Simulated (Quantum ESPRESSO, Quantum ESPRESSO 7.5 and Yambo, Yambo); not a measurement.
# How the form of the self-energy moves the gap of GaP (F-43m)

Wanted: the gap of GaP (F-43m) under several approximations.

Calculated with Quantum ESPRESSO 7.5 and Yambo 5.3.0; PBE and many-body steps on it, plane waves.

**What was measured.**

- Gap 2.25 ± 0.04 eV: optical gap from Tauc plot (fundamental, indirect); spectroscopic ellipsometry, Tauc-Lorentz fit and Tauc plot; 300 K; film (GaP layer on Si reference sample) on Si (“Assessment of GaPSb/Si tandem material association properties for photoelectrochemical cells”, 2020, arxiv:2002.02774).

Report form: the programs' logs are mostly left out.

## Step 1: The starting structure

Symmetry: F-43m, No. 216, cubic system. The conventional cell has a = 5.450 Å, b = 5.450 Å, c = 5.450 Å, α = 90.00°, β = 90.00°, γ = 90.00°. Nearest to Ga lie 4 P at 2.36 Å. P has 4 Ga at 2.36 Å nearest. Farther neighbours are not listed.

The cell and positions come from the Crystallography Open Database and are kept as given unless a step says otherwise.

## Step 2: Empty states on the mesh, 4×4×4 mesh, 490 bands

This step: Quantum ESPRESSO 7.5; DFT, PBE, plane waves, norm-conserving pseudopotentials.

The sums over transitions need many empty states on a uniform mesh; this step solves for them.

The input, pw.in:

```
&control
  calculation = 'nscf'
  prefix = 'x'
  outdir = 'o'
  pseudo_dir = 'pseudo'
/
&system
  ibrav = 0
  nat = 2
  ntyp = 2
  ecutwfc = 104.0
  nbnd = 490
  force_symmorphic = .true.
/
&electrons
  conv_thr = 1e-9
  electron_maxstep = 80
  diago_full_acc = .true.
  diago_thr_init = 5e-6
/
ATOMIC_SPECIES
  Ga 69.723 Ga.upf
  P 30.974 P.upf
CELL_PARAMETERS angstrom
  0.0000000000 2.7252500000 2.7252500000
  2.7252500000 0.0000000000 2.7252500000
  2.7252500000 2.7252500000 0.0000000000
ATOMIC_POSITIONS crystal
  Ga 0.0000000000 0.0000000000 0.0000000000
  P 0.2500000000 0.2500000000 0.2500000000
K_POINTS automatic
  4 4 4 0 0 0
```

Launch:

```
OMP_NUM_THREADS=1 mpirun -n 4 pw.x -nk 4 -in pw.in > pw.out
```

It took 90 s on 4 MPI ranks of Arm Neoverse V1, shared host; peak memory 1.1 GiB.

Numbers from this step:

```
gap                                                           : 1.653 eV
k of the valence top                                          : 0, 0, 0
k of the conduction bottom                                    : 0, -0.5, -0.5
least direct gap                                              : 1.818 eV
k points computed                                             : 8
lowest point of the top converged band, above the valence top : 285.0765 eV
```

On this mesh the gap is 1.653 eV.

The density comes from a self-consistent run that is not shown.

## Step 3: Conversion and set-up

This step: Yambo 5.3.0; conversion and set-up on PBE, plane waves, norm-conserving pseudopotentials.

The states are converted to the many-body program's format and the q mesh is built.

Launch:

```
(cd o/x.save; p2y > p2y.log; mv SAVE ../..); yambo > setup.log
```

## Step 4: G0W0, Godby-Needs plasmon pole

Now the one-shot GW correction: screening in the RPA, then the self-energy of the levels asked for.

This step: G0W0 on PBE, plane waves, norm-conserving pseudopotentials.

The input, gw2.in:

```
HF_and_locXC
gw0
dyson
ppa
em1d
rim_cut
RandQpts= 1000000
RandGvec= 1 RL
EXXRLvcs= 104 Ry
VXCRLvcs= 416 Ry
Chimod= "HARTREE"
% BndsRnXp
 1 | 207 |
%
NGsBlkXp= 17 Ry
% LongDrXp
 1 | 1 | 1 |
%
% GbndRnge
 1 | 207 |
%
DysSolver= "n"
ExtendOut
PPAPntXp= 27.21138 eV
% QPkrange
 1 | 1 | 12 | 15 |
 7 | 7 | 12 | 15 |
%
```

Launch:

```
OMP_NUM_THREADS=1 mpirun -n 4 yambo -F gw2.in -J gw2 -C gw2 > gw2.log
```

Numbers from this step:

```
G0W0 gap on the points computed              : 2.314 eV
starting gap on the mesh                     : 1.653 eV
k of the valence top                         : 0, 0, 0
k of the conduction bottom                   : 0, -0.5, -0.5
least direct G0W0 gap on the computed points : 2.681 eV
Z at the valence top                         : 0.7842
Z at the conduction bottom                   : 0.8088
```

The gap on the mesh goes from 1.65 eV to 2.31 eV, a correction of +0.66 eV.

## Step 5: One-shot COHSEX

This step: one-shot COHSEX on PBE, plane waves, norm-conserving pseudopotentials.

The input, gw4.in:

```
HF_and_locXC
gw0
dyson
cohsex
em1s
rim_cut
RandQpts= 1000000
RandGvec= 1 RL
EXXRLvcs= 104 Ry
VXCRLvcs= 416 Ry
Chimod= "HARTREE"
% BndsRnXs
 1 | 207 |
%
NGsBlkXs= 17 Ry
% LongDrXs
 1 | 1 | 1 |
%
% GbndRnge
 1 | 207 |
%
DysSolver= "n"
ExtendOut
% QPkrange
 1 | 1 | 12 | 15 |
 7 | 7 | 12 | 15 |
%
```

Launch:

```
OMP_NUM_THREADS=1 mpirun -n 4 yambo -F gw4.in -J gw4 -C gw4 > gw4.log
```

This step gave:

| Quantity | Value |
| --- | --- |
| quasiparticle gap on the points computed | 3.036 eV |
| starting gap on the mesh | 1.653 eV |
| k of the valence top | 0, 0, 0 |
| k of the conduction bottom | 0, 0, 0 |
| least direct quasiparticle gap on the computed points | 3.036 eV |
| Z at the valence top | 1 |
| Z at the conduction bottom | 1 |

Against G0W0 in Yambo (4×4×4 mesh, 207 bands, screening to 231.3 eV, Godby-Needs plasmon pole), the gap moves by +0.722 eV.

## Step 6: One-shot Hartree-Fock

This step: one-shot Hartree-Fock on PBE, plane waves, norm-conserving pseudopotentials.

The input, gw5.in:

```
HF_and_locXC
rim_cut
RandQpts= 1000000
RandGvec= 1 RL
EXXRLvcs= 104 Ry
VXCRLvcs= 416 Ry
% QPkrange
 1 | 1 | 12 | 15 |
 7 | 7 | 12 | 15 |
%
```

Launch:

```
OMP_NUM_THREADS=1 mpirun -n 4 yambo -F gw5.in -J gw5 -C gw5 > gw5.log
```

Numbers from this step:

| Quantity | Value |
| --- | --- |
| quasiparticle gap on the mesh | 7.321 eV |
| starting gap on the mesh | 1.653 eV |
| k of the valence top | 0, 0, 0 |
| k of the conduction bottom | 0, -0.5, -0.5 |
| least direct quasiparticle gap on the computed points | 8.240 eV |

Against G0W0 in Yambo (4×4×4 mesh, 207 bands, screening to 231.3 eV, Godby-Needs plasmon pole), the gap moves by +5.007 eV.

## Step 7: The runs together

| run | mesh | bands | screening cutoff (eV) | DFT gap (eV) | gap on the mesh (eV) | direct (eV) |
| --- | --- | --- | --- | --- | --- | --- |
| G0W0, Godby-Needs plasmon pole | 4×4×4 | 207 | 231.3 | 1.653 | 2.314 | 2.681 |
| one-shot COHSEX | 4×4×4 | 207 | 231.3 | 1.653 | 3.036 | 3.036 |
| one-shot Hartree-Fock | 4×4×4 | - | - | 1.653 | 7.321 | 8.240 |

## Step 8: What came out

- G0W0, Godby-Needs plasmon pole: 2.314 eV
- one-shot COHSEX: 3.036 eV
- one-shot Hartree-Fock: 7.321 eV
- known limits: not at the basis limit; no spin-orbit coupling; coarse k mesh

What this shows: One-shot COHSEX: +0.722 eV against G0W0, Godby-Needs plasmon pole. One-shot Hartree-Fock: +5.007 eV against G0W0, Godby-Needs plasmon pole. Bare exchange alone opens the gap to 7.32 eV; against G0W0, correlation takes back 5.01 eV. Static COHSEX lies above G0W0: it lacks the factor Z and overstates the Coulomb hole of the filled states. Against experiment, by G0W0, Godby-Needs plasmon pole: the gap of 2.31 eV lies +0.06 eV from the measured 2.25 ± 0.04 eV (indirect, 300 K, on Si, 2020). These are gaps on the mesh, at modest bands and cutoff. The calculation has static nuclei and no excitons; a measured gap holds zero-point and thermal motion, which mostly lowers it. Bands and cutoff are finite, so the gap is not at the basis limit. The miss can reach some tenths of an eV and take either sign; the mesh is an error of its own. A denser mesh or path gives a starting gap of 1.59 eV: the GW mesh misses a band edge, so its gaps are not the fundamental one. The 4×4×4 mesh is coarse for this cell, which bears on the long-range parts of exchange and screening. The many-body steps are scalar-relativistic: spin-orbit coupling is not in them.

[Paths, hosts, dates, memory and timing lines, banners, echoed tables and standing remarks are left out of the program output.]

[Logs are printed without paths, hosts, clocks, repeated set-up lines and the standing remarks that a program may print on its own settings, such as how far it seeks lower states.]

[Runs of the session that timed out or met a known fault of the program may be left out.]

[Hosts, paths, dates, database ids (printed as entryN), source tags and the programs' standing remarks are cut or masked in the printed files.]
